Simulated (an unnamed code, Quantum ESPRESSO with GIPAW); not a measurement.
# From a shielding tensor to span, skew and asymmetry: 31P in AlPO4 (Berlinite)

A GIPAW calculation (PBEsol, plane-wave PAW, Quantum ESPRESSO with GIPAW in a patched development version; no macroscopic shape term) gives this shielding tensor, in ppm and Cartesian axes, for one P site of AlPO4 (Berlinite) (atom 1; PO4, Q4(4Al); site symmetry 2):

```
    298.40        1.84       13.30
      1.84      300.53       -7.68
    -14.50        8.37      292.84
```

The cell is the P3_221 form of a database entry, atoms relaxed, static and at 0 K.

Reference lines, from the same functional and files: 31P: δ = (270.5 − σ) / 1.170, zero at H3PO4 85%, fitted to 8 measured values, from BPO4, CaP2H6O9, CsH2PO4, GaPO4, Li3PO4, Na2PHO4 and NH4H2PO4, with a scatter of 1.1 ppm r.m.s. (this compound left out), on σ without the shape term. Kinds of site that fitted badly were split off after the misses were seen, so the scatter is that of the points kept.

**Task.** Find the isotropic shielding, the principal values, span and skew, and the reduced anisotropy and asymmetry, and turn them into shifts.

1. The isotropic value is a third of the trace: (298.40 + 300.53 + 292.84) / 3 = 297.3 ppm.

2. Line positions depend to first order on the symmetric part alone, (σ + σᵀ)/2. The antisymmetric part, at most 13.9 ppm here, drops out. Less the isotropic value, the symmetric part is

```
      1.14        1.84       -0.60
      1.84        3.27        0.34
     -0.60        0.34       -4.42
```

3. For this traceless matrix D, let p = tr(D²)/6 = 6.543 and q = det(D)/2 = -1.826. With φ = arccos(q / p^(3/2)) / 3 = 32.09°, the eigenvalues are 2√p cos(φ + 120°·m): 4.3, 0.2 and -4.5. So σ11 = 292.7, σ22 = 297.4 and σ33 = 301.6 ppm.

4. Span Ω = σ33 − σ11 = 8.9 ppm. Skew κ = 3(σ_iso − σ22)/Ω = -0.06.

5. In the Haeberlen order, zz is the value farthest from σ_iso (292.7), yy the nearest (297.4). The reduced anisotropy is σ_zz − σ_iso = -4.5 ppm and η = (σ_yy − σ_xx)/(σ_zz − σ_iso) = 0.92.

6. On the shift scale δ = (270.5 − σ) / 1.170: δ_iso = -22.9 ppm, δ11 = -19.0, δ22 = -23.0, δ33 = -26.6 ppm. From the shielding alone, a static powder pattern of a rigid site has its edges at δ11 and δ33 and its peak at δ22. The line's scatter, 1.1 ppm, is the least error to expect on δ_iso. The slope was fitted to isotropic values, so its use on principal values is an assumption.

Wall times in the study that this comes from, which may hold more runs than are used here (PBEsol, AlPO4, 18 atoms, k-mesh 4×4×2, cutoff 55 Ry), all on 4 MPI ranks of Arm Neoverse V1, shared host:

| program | run | wall time |
| --- | --- | --- |
| Quantum ESPRESSO's pw.x | SCF | 3.9 min |
| Quantum ESPRESSO's gipaw.x | NMR shieldings | 20 min |

Each time is that of one step. Some steps read the files of earlier runs, which need not all be listed here.

[Banner, clock, file and message-heading lines were taken out of the pw.x and gipaw.x logs.]

[Logs are printed without paths, hosts, clocks, repeated set-up lines and the standing remarks that a program may print on its own settings, such as how far it seeks lower states.]

[Hosts, paths, dates, database ids (printed as entryN), source tags and the programs' standing remarks are cut or masked in the printed files.]

[This study's Quantum ESPRESSO runs used a patched development version (8.0dev).]
